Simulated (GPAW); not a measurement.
# The (110) face of bcc Ba (4-atom slab): surface electronic structure, part 2 of 2

Aim: the bands that angle-resolved photoemission would see on the (110) face of bcc Ba (4-atom slab), and the vacuum level. Spin–orbit coupling is left out of the bands unless a step names it.

GPAW 26.7.0; DFT, PBEsol, PAW datasets of GPAW, plane waves, scalar-relativistic.

So far, work function, upper face (eV): step 2 (relaxing the atoms) 2.43.

## 3. Layer-resolved bands, DOS and potential (continued)

The DOS has structure finer than the step of the table below, so its rows give means over 0.5 eV, whole bins alone (the curve runs from -15.9 to 1.7 eV). Peaks (eV: height): -14.40: 30.4, -13.90: 29.9, 0.60: 16.2.

DOS against E, zero at the Fermi level; means over each step:

```
E (eV)  DOS (states/eV/cell)
 -15.5                     0
 -15.0                0.0590
 -14.5                  17.0
 -14.0                  26.2
 -13.5                  4.75
 -13.0                5.0e-5
 -12.5                     0
 -12.0                     0
 -11.5                     0
 -11.0                     0
 -10.5                     0
 -10.0                     0
  -9.5                     0
  -9.0                     0
  -8.5                     0
  -8.0                     0
  -7.5                     0
  -7.0                     0
  -6.5                     0
  -6.0                     0
  -5.5                     0
  -5.0                     0
  -4.5                     0
  -4.0                     0
  -3.5                     0
  -3.0               0.00790
  -2.5                 0.369
  -2.0                 0.982
  -1.5                  1.65
  -1.0                  3.50
  -0.5                  6.23
   0.0                  5.75
   0.5                  13.1
   1.0                  11.9
```

Electrostatic potential energy averaged over the atom's compensation charge by atom:

```
atom  electrostatic potential energy averaged over the atom's compensation charge (eV)
 Ba1                                                                              -173
 Ba2                                                                              -172
 Ba3                                                                              -172
 Ba4                                                                              -173
```

States with weight above 0.08 nearest the zero at (½,0) of the zone, within the window kept, -2.6 to 2.3 eV (levels that the program groups as degenerate share a row):

```
E (eV)  weight, total  weight, top  weight, middle
 -0.79           1.00         0.21            0.27
 -0.54           1.00         0.38            0.11
 -0.44           1.00         0.18            0.36
 -0.40           1.00         0.14            0.25
 -0.33           1.00         0.31            0.15
 -0.09           1.00         0.32            0.07
  0.59           1.00         0.22            0.41
  0.76           1.00         0.18            0.34
  1.27           1.00         0.35            0.08
  1.38           1.00         0.43            0.04
```

States with weight above 0.08 nearest the zero at Γ of the zone, within the window kept, -2.6 to 2.3 eV (levels that the program groups as degenerate share a row):

```
E (eV)  weight, total  weight, top  weight, middle
 -1.51           1.00         0.32            0.25
 -1.03           1.00         0.14            0.26
  0.44           1.00         0.43            0.02
  0.45           1.00         0.45            0.01
  0.65           1.00         0.25            0.19
  0.79           1.00         0.40            0.05
  1.19           1.00         0.13            0.38
  1.30           1.00         0.25            0.25
  1.51           1.00         0.27            0.23
  1.73           1.00         0.11            0.27
```

States with weight above 0.08 nearest the zero at (0,½) of the zone, within the window kept, -2.6 to 2.3 eV (levels that the program groups as degenerate share a row):

```
E (eV)  weight, total  weight, top  weight, middle
 -0.81           2.00         0.37            0.63
 -0.54           2.00         0.68            0.18
  0.48           2.00         0.74            0.37
  0.69           2.00         0.39            0.49
  0.87           2.00         0.41            0.48
  1.11           2.00         0.62            0.44
  2.11           2.00         0.77            0.12
```

States with weight above 0.08 nearest the zero at (½,½) of the zone, within the window kept, -2.6 to 2.3 eV (levels that the program groups as degenerate share a row):

```
E (eV)  weight, total  weight, top  weight, middle
 -0.81           2.00         0.37            0.63
 -0.54           2.00         0.68            0.18
  0.48           2.00         0.74            0.37
  0.69           2.00         0.39            0.49
  0.87           2.00         0.41            0.48
  1.11           2.00         0.62            0.44
  2.11           2.00         0.77            0.12
```

The largest force component on a free atom is 0.023 eV/Å, so the atoms are at rest for these settings too.

## 4. Other settings

This step: DFT, PBEsol, PAW datasets of GPAW, plane waves, scalar-relativistic; changed: occupations = "marzari-vanderbilt", width = 0.2, mixer = [0.02, 5, 100] (GPAW 26.7.0).

Other settings are tried.

Input file run.py:

```python
import json
import numpy as np
from ase import Atoms
from ase.parallel import paropen
from gpaw import GPAW, PW, FermiDirac, Mixer, MixerDif, setup_paths

setup_paths.insert(0, '.')
atoms = Atoms(['Ba', 'Ba', 'Ba', 'Ba'],
              cell=[[4.341385, 0.0, 0.0], [-5.788514, 4.093097, 0.0], [0.0, 0.0, 26.634179]],
              scaled_positions=[[0.0, 0.0, 0.692054], [0.0, 0.5, 0.566545], [0.0, 0.0, 0.433455], [0.0, 0.5, 0.307933]],
              pbc=(True, True, True))
params = dict(mode=PW(420),
              xc='PBEsol',
              kpts={'size': (14, 14, 1), 'gamma': True},
              occupations={'name': 'marzari-vanderbilt', 'width': 0.2},
              nbands=-14,
              maxiter=200,
              txt='gs.txt',
              mixer=Mixer(0.02, 5, 100))
atoms.calc = calc = GPAW(**params)
atoms.get_potential_energy()
ef = calc.get_fermi_level()
nk, ns = len(calc.get_ibz_k_points()), calc.get_number_of_spins()
out = dict(free=atoms.get_potential_energy(force_consistent=True), ef=ef, nel=calc.get_number_of_electrons(), cell=atoms.cell[:], frac=atoms.get_scaled_positions(wrap=False),
           eig=[[calc.get_eigenvalues(k, s) for k in range(nk)] for s in range(ns)], forces=atoms.get_forces(apply_constraint=False))
out['v'] = calc.get_electrostatic_potential().mean(axis=(0, 1))
dos = calc.dos(shift_fermi_level=False)
e = ef + np.arange(-30, 12, 0.05)
out['e'], out['dos'] = e - ef, dos.raw_dos(e, width=0.15)
with paropen('out.json', 'w') as f:
    json.dump(out, f, default=lambda a: a.tolist())
```

On the command line:

```
$ gpaw-setup -f PBEsol Ba > setup.log
$ OMP_NUM_THREADS=1 mpirun -n 4 gpaw python run.py > run.log
```

The job ended after 8.1 min (4 MPI ranks of Intel Xeon Platinum 8259CL at 2.50GHz (Skylake/Cascade Lake), shared host).

The run finished with changed settings (occupations = "marzari-vanderbilt", width = 0.2 and mixer = [0.02, 5, 100]); it serves as a test.

Side by side:

```
                               quantity  this run  sound run  difference
                       free energy (eV)   -7.5972    -7.6281      0.0309
                      Fermi energy (eV)    1.5671     1.5719    -0.00476
         work function, upper face (eV)    2.4368     2.4362      6.0e-4
         work function, lower face (eV)    2.4368     2.4362      6.0e-4
DOS at the Fermi level (states/eV/cell)     5.229      5.146      0.0830
```

The two runs differ clearly in the free energy: -7.60 eV against -7.63 eV.

## 5. Summary of results

```
work function : 2.44 eV
```

The Fermi level of the (110) face of bcc Ba (4-atom slab) lies 2.44 eV below the vacuum. Small or evenly spaced maxima in the DOS and spectra can be ripples of the k-mesh or the slab's few quantum-well levels. Spin–orbit coupling is left out, which matters for the heavy atoms here. The slab's own atoms span 10.2 Å, so bulk bands appear as a few quantum-well levels, and states of the two faces can mix.

[Logs are printed without paths, hosts, clocks, repeated set-up lines and the standing remarks that a program may print on its own settings, such as how far it seeks lower states.]

[Hosts, paths, dates, database ids (printed as entryN), source tags and the programs' standing remarks are cut or masked in the printed files.]

[Maps of the electrostatic potential energy from the unnamed code leave out the sawtooth potential of an applied field or a dipole correction, so their vacuum need not be flat; work functions include it.]
